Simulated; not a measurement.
## Si_Cd (0) in a 54-atom cell of CdS (F-43m)

How does the lattice of CdS (F-43m) respond to Si_Cd at charge 0, and which states lie at the filling edge? The model is a cell of 54 host atoms with 1 Cd taken out and 1 Si put in.

Main program and level: unnamed code; plane-wave PAW DFT, r2SCAN; relaxation and single points of a defect supercell.

### 1. Set-up

The cell holds 54 atoms: 26 Cd, 27 S and 1 Si. Its edges and angles: a = 12.471 Å, b = 12.471 Å, c = 12.471 Å, α = 60.0°, β = 60.0°, γ = 60.0°. It derives from CdS (space group F-43m). Nearest the centre at fractional (0.667, 0.333, 0.667): Si47 at 0.00 Å, S40 at 2.55 Å, S28 at 2.55 Å, S22 at 2.55 Å, S24 at 2.55 Å, Cd37 at 4.16 Å, Cd51 at 4.16 Å, Cd45 at 4.16 Å.

As a file:

```xyz
54
Lattice="0.0000 8.8180 8.8180 8.8180 0.0000 8.8180 8.8180 8.8180 0.0000" Properties=species:S:1:pos:R:3 pbc="T T T"
Cd    0.0000    0.0000    0.0000
S     4.4090    4.4090    4.4090
Cd    2.9393    2.9393    0.0000
S     7.3484    7.3484    4.4090
Cd    5.8787    5.8787    0.0000
S    10.2877   10.2877    4.4090
Cd    2.9393    0.0000    2.9393
S     7.3484    4.4090    7.3484
Cd    5.8787    2.9393    2.9393
S    10.2877    7.3484    7.3484
Cd    8.8180    5.8787    2.9393
S    13.2270   10.2877    7.3484
Cd    5.8787    0.0000    5.8787
S    10.2877    4.4090   10.2877
Cd    8.8180    2.9393    5.8787
S    13.2270    7.3484   10.2877
Cd   11.7574    5.8787    5.8787
S    16.1664   10.2877   10.2877
Cd    0.0000    2.9393    2.9393
S     4.4090    7.3484    7.3484
Cd    2.9393    5.8787    2.9393
S     7.3484   10.2877    7.3484
Cd    5.8787    8.8180    2.9393
S    10.2877   13.2270    7.3484
Cd    2.9393    2.9393    5.8787
S     7.3484    7.3484   10.2877
Cd    5.8787    5.8787    5.8787
S    10.2877   10.2877   10.2877
Cd    8.8180    8.8180    5.8787
S    13.2270   13.2270   10.2877
Cd    5.8787    2.9393    8.8180
S    10.2877    7.3484   13.2270
Cd    8.8180    5.8787    8.8180
S    13.2270   10.2877   13.2270
Cd   11.7574    8.8180    8.8180
S    16.1664   13.2270   13.2270
Cd    0.0000    5.8787    5.8787
S     4.4090   10.2877   10.2877
Cd    2.9393    8.8180    5.8787
S     7.3484   13.2270   10.2877
Cd    5.8787   11.7574    5.8787
S    10.2877   16.1664   10.2877
Cd    2.9393    5.8787    8.8180
S     7.3484   10.2877   13.2270
Cd    5.8787    8.8180    8.8180
S    10.2877   13.2270   13.2270
Si    8.8180   11.7574    8.8180
S    13.2270   16.1664   13.2270
Cd    5.8787    5.8787   11.7574
S    10.2877   10.2877   16.1664
Cd    8.8180    8.8180   11.7574
S    13.2270   13.2270   16.1664
Cd   11.7574   11.7574   11.7574
S    16.1664   16.1664   16.1664
```

Screening for the image-charge correction: ε∞ = 6.49, ε0 = 10.34, computed on the host (DFPT, PBEsol, on the r2SCAN cell), and a cell off the functional's own equilibrium shifts the ionic part.

The cell's shortest repeat is 12.5 Å.

The total moment is held at 2 μB.

### 2. Geometry, r2SCAN

Each atom starts 0.05 Å or so off its site in a random direction: a symmetric start keeps its symmetry, and would miss off-centre moves and Jahn–Teller distortions. Forces are taken at one point at (¼, ¼, ¼). The moment is locked at 2 μB to get this spin state; other moments, where tried, are runs of their own.

Input file q0_M2.relax/input.yaml:

```yaml
crystal:
  lattice:
    - [0.0, 2.93934313, 2.93934313]
    - [2.93934313, 0.0, 2.93934313]
    - [2.93934313, 2.93934313, 0.0]
  atoms:
    - { symbol: Cd, position: [0.0, 0.0, 0.0] }
    - { symbol: S, position: [0.75, 0.75, 0.75] }
  supercell: [3, 3, 3]
  defects: [{ substitution: { at: 46, symbol: Si } }]
basis:
  ecutwfc: 500
  xc_grid: 2
hamiltonian:
  xc: r2scan
  pseudopotentials: { kind: paw, paw: { folder: soft_1 } }
kpoints:
  mp_grid: { grid: [1, 1, 1], shift: [0.25, 0.25, 0.25] }
magnetization:
  spin_polarized: true
  initial_magnetization: 2
  spin_locking: { lock_magnetization: hard }
scf:
  occupations: { method: fixed }
  max_iter: 60
output:
  forces: true
  charged_corrections: { epsilon: 6.49, static_epsilon: 10.34 }
relax:
  f_tol: 0.02
  max_steps: 80
  random_displacement: { amplitude: 0.05, seed: 9889 }
checkpoint:
  write: "../q0_M2.relax.run"
  compress: false
  write_wavefunctions: true
  write_every: 100000
```

The run is started by

```bash
$ dft run input.yaml --threads 4 --pin off --max-ram 15073MiB --backend cpu --events-out ev --progress --plain --runs-dir out
```

Numbers of over 12 decimals in the logs are rounded to 6 here.

What it wrote:

```text
[... repeated set-up lines and file paths are left out, and long positions are rounded to six places ...]
Warning: This run holds its total moment fixed (magnetization.spin_locking.lock_magnetization: hard) and mixes its density by anderson or broyden (scf.mixing.algorithm, typed or taken by auto). [...]
Engine: dft, aarch64-unknown-linux-gnu
Pseudopotentials: kind: paw
Pseudopotential: Cd, paw, valence charge 20, recommended cutoff 500 eV (meta_gga), soft_1/Cd.paw
Pseudopotential: S, paw, valence charge 6, recommended cutoff 500 eV (meta_gga), soft_1/S.paw
Pseudopotential: Si, paw, valence charge 4, recommended cutoff 500 eV (meta_gga), soft_1/Si.paw
Functional definition: r2SCAN
  parameter k0 = 0.174
  parameter k1 = 0.065
  parameter a1 = 4.9479
  exchange = r2scan_x(k0 = k0, k1 = k1, a1 = a1)
  correlation = r2scan_c
Crystal: 54 atoms, lattice volume = 1371.338 Å³
Basis set: ecut = 500 eV, 34717 PW (Γ), exchange–correlation on 192×192×192 points (8 copies of the dense FFT grid, shifted against one another)
Bands: 413, of which v1, the nominal top of the filled ones, is band 343 counted from 1 (342 counted from 0)
Symmetry: 1 space group operations
k-points: 1
Non-local potential: Cd, projectors of the file, l = 0: 3, l = 1: 2, l = 2: 2, l = 3: 1
Non-local potential: S, projectors of the file, l = 0: 2, l = 1: 2, l = 2: 1
Non-local potential: Si, projectors of the file, l = 0: 2, l = 1: 2, l = 2: 1
PAW form: soft (Blöchl's): semilocal exchange-correlation on the pseudo side does not see the compensation charge
PAW frozen core: Cd, regenerated for the run's functional (the file was generated under x = pbe(κ = 0.804, μ = 0.219515), c = pbe(β = 0.066725))
PAW frozen core: S, regenerated for the run's functional (the file was generated under x = pbe(κ = 0.804, μ = 0.219515), c = pbe(β = 0.066725))
PAW frozen core: Si, regenerated for the run's functional (the file was generated under x = pbe(κ = 0.804, μ = 0.219515), c = pbe(β = 0.066725))
PAW one-centre angular grid: Cd, 590 points (default); XC on 160 Gauss nodes
PAW one-centre angular grid: S, 302 points (default); XC on 160 Gauss nodes
PAW one-centre angular grid: Si, 302 points (default); XC on 160 Gauss nodes
Initial density: superposition of atomic densities (chi_scale 0.1, normalization cell, long waves kept (reshape's long-wave potential 0.18 eV rms))
Starting moments: Σ|m| = 2 μB on 54 of 54 sites
Initial wavefunctions: pseudopotential atomic-orbital guess
Functional: x = r2scan, c = r2scan; τ floored in thin density (d = 2e-4 eV/Å³)
iter 1 solved again at ethr=2.50e-3 eV; its pass at ethr=3.10e-3 eV (dr2=1.71e1 eV) is discarded
SCF iter   1: F=—  HF=-240109.561764 eV  |F-HF|=—  |Δ(HF+E_count)|=         —  Δρ=1.76e-2 (↑1.51e-2 ↓1.76e-2)  dr2=1.71e1  dr2_τ=1.12e-1  dr2_m=6.09e-2  M=2.000 μB ∫|m|=2.000 μB  β_m=1.20  ethr=2.50e-3  ⟨swp⟩=1.0  Hψ=3318  notcnv=0  defer=124
preconditioner: auto → Resta (q_TF=auto, 2.431 Å⁻¹)  ε∞=4.2  [insulator: Δε(μ)=0.807 eV  Ē_g=12.250 eV  n_scr=330 (ndim 8)  ℏωp=21.9 eV  f_vac=0.071  ε∞_Penn≈4.2]
spin=Collinear: Resta preconditioning applied to the charge; magnetization (m = ρ↑ − ρ↓) channel mixes plain (no charge-response kernel on spin).
SCF iter   2: F=—  HF=-240108.279608 eV  |F-HF|=—  |Δ(HF+E_count)|=    1.28e0  Δρ=1.11e-2 (↑1.11e-2 ↓1.10e-2)  dr2=7.63e0  dr2_τ=8.62e-2  dr2_m=1.33e-3  M=2.000 μB ∫|m|=2.067 μB  β_m=1.20  ethr=2.49e-3  ⟨swp⟩=2.5  Hψ=794  notcnv=0  defer=134  κ⁻¹=1.0e0(r=1)
SCF iter   3: F=—  HF=-240108.031405 eV  |F-HF|=—  |Δ(HF+E_count)|=   2.48e-1  Δρ=4.54e-3 (↑4.54e-3 ↓4.35e-3)  dr2=9.11e-1  dr2_τ=6.35e-3  dr2_m=3.24e-3  M=2.000 μB ∫|m|=2.155 μB  β_m=1.20  ethr=1.11e-3  ⟨swp⟩=4.0  Hψ=1489  notcnv=0  defer=135  κ⁻¹=4.2e-2(r=2)
SCF iter   4: F=—  HF=-240108.103547 eV  |F-HF|=—  |Δ(HF+E_count)|=   7.21e-2  Δρ=2.71e-3 (↑2.63e-3 ↓2.71e-3)  dr2=3.50e-1  dr2_τ=1.68e-3  dr2_m=6.51e-4  M=2.000 μB ∫|m|=2.131 μB  β_m=1.20  ethr=1.33e-4  ⟨swp⟩=2.5  Hψ=1004  notcnv=0  defer=136  κ⁻¹=1.5e-2(r=3)
SCF iter   5: F=—  HF=-240108.147740 eV  |F-HF|=—  |Δ(HF+E_count)|=   4.42e-2  Δρ=9.00e-4 (↑7.83e-4 ↓9.00e-4)  dr2=4.19e-2  dr2_τ=1.98e-4  dr2_m=5.86e-4  M=2.000 μB ∫|m|=2.123 μB  β_m=1.20  ethr=5.11e-5  ⟨swp⟩=2.5  Hψ=1153  notcnv=0  defer=136  κ⁻¹=1.9e-3(r=4)
SCF iter   6: F=—  HF=-240108.154001 eV  |F-HF|=—  |Δ(HF+E_count)|=   6.26e-3  Δρ=4.99e-4 (↑4.99e-4 ↓4.55e-4)  dr2=1.16e-2  dr2_τ=7.96e-5  dr2_m=1.71e-4  M=2.000 μB ∫|m|=2.134 μB  β_m=1.20  ethr=6.11e-6  ⟨swp⟩=3.0  Hψ=1153  notcnv=0  defer=136  κ⁻¹=1.0e-3(r=5)
SCF iter   7: F=—  HF=-240108.157020 eV  |F-HF|=—  |Δ(HF+E_count)|=   3.02e-3  Δρ=2.52e-4 (↑2.50e-4 ↓2.52e-4)  dr2=2.69e-3  dr2_τ=4.48e-5  dr2_m=9.18e-6  M=2.000 μB ∫|m|=2.133 μB  β_m=1.20  ethr=1.70e-6  ⟨swp⟩=2.5  Hψ=865  notcnv=0  defer=136  κ⁻¹=7.8e-5(r=6)
SCF iter   8: F=—  HF=-240108.157812 eV  |F-HF|=—  |Δ(HF+E_count)|=   7.92e-4  Δρ=1.25e-4 (↑1.25e-4 ↓1.10e-4)  dr2=6.11e-4  dr2_τ=4.86e-6  dr2_m=6.30e-6  M=2.000 μB ∫|m|=2.128 μB  β_m=1.20  ethr=3.92e-7  ⟨swp⟩=2.0  Hψ=1308  notcnv=0  defer=136  κ⁻¹=1.8e-5(r=7)
SCF iter   9: F=—  HF=-240108.158070 eV  |F-HF|=—  |Δ(HF+E_count)|=   2.59e-4  Δρ=4.04e-5 (↑3.93e-5 ↓4.04e-5)  dr2=8.63e-5  dr2_τ=1.09e-6  dr2_m=1.41e-6  M=2.000 μB ∫|m|=2.129 μB  β_m=1.20  ethr=8.90e-8  ⟨swp⟩=2.0  Hψ=1174  notcnv=0  defer=136  κ⁻¹=8.3e-6(r=8)
SCF iter  10: F=—  HF=-240108.158084 eV  |F-HF|=—  |Δ(HF+E_count)|=   1.42e-5  Δρ=2.51e-5 (↑2.48e-5 ↓2.51e-5)  dr2=2.87e-5  dr2_τ=4.00e-7  dr2_m=2.37e-7  M=2.000 μB ∫|m|=2.130 μB  β_m=1.20  ethr=1.26e-8  ⟨swp⟩=2.0  Hψ=1174  notcnv=0  defer=136  κ⁻¹=1.7e-6(r=8)
SCF iter  11: F=—  HF=-240108.158103 eV  |F-HF|=—  |Δ(HF+E_count)|=   1.87e-5  Δρ=1.22e-5 (↑1.11e-5 ↓1.22e-5)  dr2=4.37e-6  dr2_τ=1.03e-7  dr2_m=2.39e-7  M=2.000 μB ∫|m|=2.130 μB  β_m=1.20  ethr=1.46e-9  ⟨swp⟩=4.0  Hψ=2440  notcnv=0  κ⁻¹=1.0e-5(r=8)
SCF iter  12: F=-240108.158098 eV  HF=-240108.158100 eV  |F-HF|=1.24e-6  |Δ(HF+E_count)|=   3.37e-6  Δρ=6.25e-6 (↑6.03e-6 ↓6.25e-6)  dr2=1.43e-6  dr2_τ=2.02e-8  dr2_m=4.08e-8  M=2.000 μB ∫|m|=2.129 μB  ethr=6.37e-10  ⟨swp⟩=3.5  Hψ=1999  notcnv=0
SCF 1 converged in 12 iterations: F = -240108.158098 eV  dr2 = 1.43e-6
  greatest PAW one-centre occupation: 1.002 electrons in one spin orbital (limit 2), on the Cd atom at site 6 (counted from 0), in its partial waves of l = 0
relax step   1: F+E_penalty+E_count = -240108.15809848 eV  Δ(F+E_penalty+E_count) = +0.000e0 eV  max|allowed force component| = 1.026e0 eV/Å  Δτ_max = 0.0000 Å  (12 SCF iters, dr2 threshold 1.00e-5 eV, accepted)
[...]
SCF iter   1: F=—  HF=-240109.287553 eV  |F-HF|=—  |Δ(HF+E_count)|=         —  Δρ=2.60e-4 (↑2.47e-4 ↓2.60e-4)  dr2=2.62e-3  dr2_τ=1.59e-2  dr2_m=3.42e-5  M=2.000 μB ∫|m|=2.120 μB  β_m=1.20  ethr=3.15e-6  ⟨swp⟩=6.0  Hψ=2080  notcnv=0  defer=136
SCF iter   2: F=—  HF=-240109.322421 eV  |F-HF|=—  |Δ(HF+E_count)|=   3.49e-2  Δρ=1.49e-4 (↑1.49e-4 ↓1.49e-4)  dr2=6.25e-4  dr2_τ=1.66e-5  dr2_m=2.23e-6  M=2.000 μB ∫|m|=2.120 μB  β_m=1.20  ethr=3.81e-7  ⟨swp⟩=2.5  Hψ=1611  notcnv=0  defer=136  κ⁻¹=1.0e0(r=1)
SCF iter   3: F=—  HF=-240109.322479 eV  |F-HF|=—  |Δ(HF+E_count)|=   5.83e-5  Δρ=1.09e-4 (↑1.09e-4 ↓1.08e-4)  dr2=3.47e-4  dr2_τ=7.57e-6  dr2_m=2.27e-7  M=2.000 μB ∫|m|=2.120 μB  β_m=1.20  ethr=9.12e-8  ⟨swp⟩=2.0  Hψ=1117  notcnv=0  defer=135  κ⁻¹=3.1e-3(r=2)
SCF iter   4: F=—  HF=-240109.322536 eV  |F-HF|=—  |Δ(HF+E_count)|=   5.67e-5  Δρ=2.81e-5 (↑2.57e-5 ↓2.81e-5)  dr2=4.86e-5  dr2_τ=2.90e-7  dr2_m=4.03e-7  M=2.000 μB ∫|m|=2.120 μB  β_m=1.20  ethr=5.07e-8  ⟨swp⟩=2.5  Hψ=1383  notcnv=0  defer=132  κ⁻¹=2.2e-4(r=3)
SCF iter   5: F=—  HF=-240109.321885 eV  |F-HF|=—  |Δ(HF+E_count)|=   6.51e-4  Δρ=1.13e-5 (↑1.13e-5 ↓1.09e-5)  dr2=1.19e-5  dr2_τ=5.93e-8  dr2_m=8.45e-8  M=2.000 μB ∫|m|=2.120 μB  β_m=1.20  ethr=7.09e-9  ⟨swp⟩=2.5  Hψ=1167  notcnv=0  defer=130  κ⁻¹=1.0e-4(r=4)
SCF iter   6: F=—  HF=-240109.321885 eV  |F-HF|=—  |Δ(HF+E_count)|=   4.65e-7  Δρ=6.83e-6 (↑6.83e-6 ↓6.26e-6)  dr2=1.81e-6  dr2_τ=2.28e-8  dr2_m=4.94e-8  M=2.000 μB ∫|m|=2.120 μB  β_m=1.20  ethr=1.73e-9  ⟨swp⟩=2.0  Hψ=1174  notcnv=0  defer=130  κ⁻¹=6.4e-5(r=5)
SCF iter   7: F=—  HF=-240109.321886 eV  |F-HF|=—  |Δ(HF+E_count)|=   7.12e-7  Δρ=4.83e-6 (↑4.48e-6 ↓4.83e-6)  dr2=5.93e-7  dr2_τ=1.04e-8  dr2_m=5.12e-9  M=2.000 μB ∫|m|=2.120 μB  β_m=1.20  ethr=2.64e-10  ⟨swp⟩=3.0  Hψ=1258  notcnv=0  defer=130  κ⁻¹=1.1e-5(r=6)
SCF iter   8: F=—  HF=-240109.321886 eV  |F-HF|=—  |Δ(HF+E_count)|=   3.25e-7  Δρ=2.49e-6 (↑2.49e-6 ↓2.37e-6)  dr2=2.08e-7  dr2_τ=2.68e-9  dr2_m=1.39e-9  M=2.000 μB ∫|m|=2.120 μB  β_m=1.20  ethr=8.64e-11  ⟨swp⟩=2.0  Hψ=1368  notcnv=0  defer=130  κ⁻¹=3.4e-6(r=7)
SCF iter   9: F=-240109.321886 eV  HF=-240109.321886 eV  |F-HF|=5.30e-9  |Δ(HF+E_count)|=   1.39e-7  Δρ=6.42e-7 (↑6.41e-7 ↓6.42e-7)  dr2=2.47e-8  dr2_τ=1.44e-10  dr2_m=5.08e-10  M=2.000 μB ∫|m|=2.120 μB  ethr=1.46e-11  ⟨swp⟩=4.5  Hψ=2565  notcnv=0
SCF 7 converged in 9 iterations: F = -240109.321886 eV  dr2 = 2.47e-8
relax step   7: F+E_penalty+E_count = -240109.32188632 eV  Δ(F+E_penalty+E_count) = -9.365e-4 eV  max|allowed force component| = 6.864e-3 eV/Å  Δτ_max = 0.0128 Å  (9 SCF iters, accepted)
NSCF: frozen V_eff on 1 k-points
the band table was solved once a step of the walk had ended and its energy, with any forces and stress, was formed, with the checks that follow a solve (3448 applications of the Hamiltonian). They found nothing against the state; [...]
iter 1 solved again at ethr=3.63e-12 eV; its pass at ethr=3.10e-3 eV (dr2=2.49e-8 eV) is discarded
SCF iter   1: F=—  HF=-240109.321886 eV  |F-HF|=—  |Δ(HF+E_count)|=         —  Δρ=6.43e-7 (↑6.41e-7 ↓6.43e-7)  dr2=2.47e-8  dr2_τ=1.43e-10  dr2_m=5.07e-10  M=2.000 μB ∫|m|=2.120 μB  β_m=1.20  ethr=3.63e-12  ⟨swp⟩=2.5  Hψ=2796  notcnv=0
SCF iter   2: F=-240109.321886 eV  HF=-240109.321886 eV  |F-HF|=5.12e-9  |Δ(HF+E_count)|=   5.62e-9  Δρ=4.74e-7 (↑4.74e-7 ↓4.66e-7)  dr2=1.42e-8  dr2_τ=6.91e-11  dr2_m=4.58e-11  M=2.000 μB ∫|m|=2.120 μB  ethr=3.60e-12  ⟨swp⟩=3.0  Hψ=1937  notcnv=0
SCF 8 converged in 2 iterations: F = -240109.321886 eV  dr2 = 1.42e-8
NSCF: frozen V_eff on 1 k-points
the band table was solved once a step of the walk had ended and its energy, with any forces and stress, was formed, with the checks that follow a solve (2377 applications of the Hamiltonian). They found nothing against the state; [...]
SCF converged after 2 iterations
Stability not checked: this state was not tested for a lower state beside it, because the mixer in use, unlike msr1, does not test its closes by its own steps (another_mixer; see scf.mixing.algorithm and scf.lower_state_search)
Magnetization: 2.0000 μB (344.0000 up, 342.0000 down)
Absolute magnetization: 2.1353 μB (∫|ρ↑−ρ↓|, with the PAW one-centre terms)
Spin contamination: 0.0049 ħ² per cell (⟨S²⟩ above its minimum at these occupations)
Per-site moments (μB) at R_I (Å): [(0.0075118, 1.047731), (0.015238, 1.050944), (0.00645073, 1.042052), [... 51 left out ...]
Free energy (F): -240109.321886 eV
Harris-Foulkes:  -240109.321886 eV  (|F-HF|=5.12e-9)
Internal energy: -240109.321886 eV  (E = F + TS)
E sigma→0 (E₀):  -240109.321886 eV
Fermi energy:    8.274580 (↑ 8.538673, ↓ 6.136572) eV
--- Per-component energies (eV) ---
  E_band       = -14122.378742
  E_kinetic    = 14335.103224
  E_local      = -107657.304735  (includes V_loc(G=0)·N_el)
  E_nonlocal   = 4109.285812
  E_hartree    = 49005.222348
  E_xc         = -6176.769007
  E_vxc        = -8079.055358  (∫ρ·V_xc dr)
  E_paw        = -124348.862439  (= ΣΔE_a)
  E_vpaw       = -15343.312324  (= ΣTr[D̂ρ^β])
  E_aug_tail   = 0.000382  (compensation charges beyond the density's cutoff)
  E_vtau       = 502.457783  (kinetic-family band-sum trace: ∫τ·v_τ [+ j·A + Jᵃ·Aᵃ] dr)
  E_ewald      = -69358.273455
  E_core_change = -17.724018  (= ΣΔE_core)
  E_smearing   = -0.000000  (= −TS)
  E_closure    = -0.000000  (closes the sum)
  Σ components = -240109.321886   (vs F -240109.321886, Δ=0.00e0)
--- Forces (eV/Å), atoms counted from 1 ---
  atom   1  Cd     0.00065132    -0.00165224     0.00073667
  atom   2  S     -0.00227032    -0.00312896    -0.00165051
  [... 19 atoms left out ...]
  atom  22  S     -0.00057753    -0.00349015    -0.00039385
  [... 1 atom left out ...]
  atom  24  S      0.00013299    -0.00138389     0.00502238
  atom  25  Cd     0.00108690     0.00078082    -0.00329578
  [... 2 atoms left out ...]
  atom  28  S     -0.00166908    -0.00060971    -0.00329748
  [... 8 atoms left out ...]
  atom  37  Cd     0.00018533    -0.00053553    -0.00229986
  [... 2 atoms left out ...]
  atom  40  S      0.00073876    -0.00018477     0.00159420
  atom  41  Cd     0.00135359     0.00156129     0.00061152
  [... 1 atom left out ...]
  atom  43  Cd    -0.00347264    -0.00442439    -0.00086679
  [... 3 atoms left out ...]
  atom  47  Si     0.00555149     0.00694190     0.00085249
  [... 5 atoms left out ...]
  atom  53  Cd    -0.00143300     0.00359733    -0.00136030
  [... 1 atom left out ...]
  max |Σ_I F_I| component: 4.52e-3 eV/Å
--- Band table (eV) ---
  k-point 0 ↑: bands = ["-97.9748", "-97.9747", "-97.9746", "-97.9140", [... 405 left out ...] "13.7580", "13.7911", "13.8083", "13.8610"]
  k-point 0 ↓: bands = ["-97.9738", "-97.9736", "-97.9735", "-97.9129", [... 405 left out ...] "13.7929", "13.8395", "13.8441", "13.9031"]
--- Relaxed structure (7 steps of the walk, 6 accepted, 0 SCFs on fresh bases) ---
  F+E_penalty+E_count = -240109.32188632 eV   max|allowed force component| = 6.864e-3 eV/Å
  atoms:
    - { symbol: Cd, position: [0.000312, -0.002284, -0.000111] }
    - { symbol: S, position: [0.251508, 0.249774, 0.251198] }
    [... 19 atoms left out ...]
    - { symbol: S, position: [0.599409, 0.265394, 0.598886] }
    [... 1 atom left out ...]
    - { symbol: S, position: [0.588194, 0.253889, 0.897342] }
    - { symbol: Cd, position: [0.330766, 0.332564, 0.000794] }
    [... 2 atoms left out ...]
    - { symbol: S, position: [0.588295, 0.563760, 0.587510] }
    [... 8 atoms left out ...]
    - { symbol: Cd, position: [0.666645, -0.003478, 0.000925] }
    [... 2 atoms left out ...]
    - { symbol: S, position: [0.897490, 0.254262, 0.587728] }
    - { symbol: Cd, position: [0.670711, 0.000990, 0.670330] }
    [... 1 atom left out ...]
    - { symbol: Cd, position: [0.666531, 0.332405, 2.2772912583457483e-5] }
    [... 3 atoms left out ...]
    - { symbol: Si, position: [0.672113, 0.338122, 0.671668] }
    [... 5 atoms left out ...]
    - { symbol: Cd, position: [0.666498, 0.666470, 0.665990] }
    [... 1 atom left out ...]
```

It took 11 min on 4 threads of Arm Neoverse V2, shared host; peak memory 7.9 GiB; 45 min of CPU time.

Step by step:

```tsv
step	energy less that of the first step (eV)	largest force component (eV/Å)
1	0.0000	1.0259
2	-1.0159	0.3817
3	-1.1369	0.1415
4	-1.1591	0.0838
5	-1.1629	0.0315
6	-1.1623	0.0369
7	-1.1638	0.0069
```

Relaxation step 6 was tried and not accepted.

The atoms that moved most (Å, from the sites as typed, ahead of the random displacement, the mean shift of all atoms taken out):

```tsv
atom	dx	dy	dz	length
S22	0.274	0.275	0.275	0.476
S40	0.078	-0.135	-0.134	0.205
S28	-0.134	0.076	-0.131	0.203
S24	-0.135	-0.132	0.075	0.203
Si47	0.088	0.088	0.088	0.152
Cd29	0.065	0.042	0.042	0.088
Cd41	0.043	0.064	0.042	0.087
Cd45	0.041	0.041	0.064	0.087
```

The largest force component ends at 0.0069 eV/Å, within the tolerance of 0.02 eV/Å. The energy fell by 1.16 eV, counted from the randomly displaced start.

Neighbours of Si47 at the end:

```tsv
atom	distance (Å)
S22	2.222
S40	2.303
S28	2.305
S24	2.306
Cd11	4.025
Cd53	4.026
Cd43	4.026
Cd5	4.184
Cd35	4.184
Cd25	4.185
Cd9	4.185
Cd51	4.186
Cd37	4.187
Cd41	4.221
Cd29	4.222
Cd45	4.223
```

[end of part 1 of 2]

[Logs are printed without paths, hosts, clocks, repeated set-up lines and the standing remarks that a program may print on its own settings, such as how far it seeks lower states.]

[Hosts, paths, dates, database ids (printed as entryN), source tags and the programs' standing remarks are cut or masked in the printed files.]

[A defect's name tells the site on which it was built; relaxed atoms can leave that site.]

[For some hosts the program warned that the k-mesh of the response run may be too coarse for force constants and the static dielectric constant; such warnings are not shown here.]
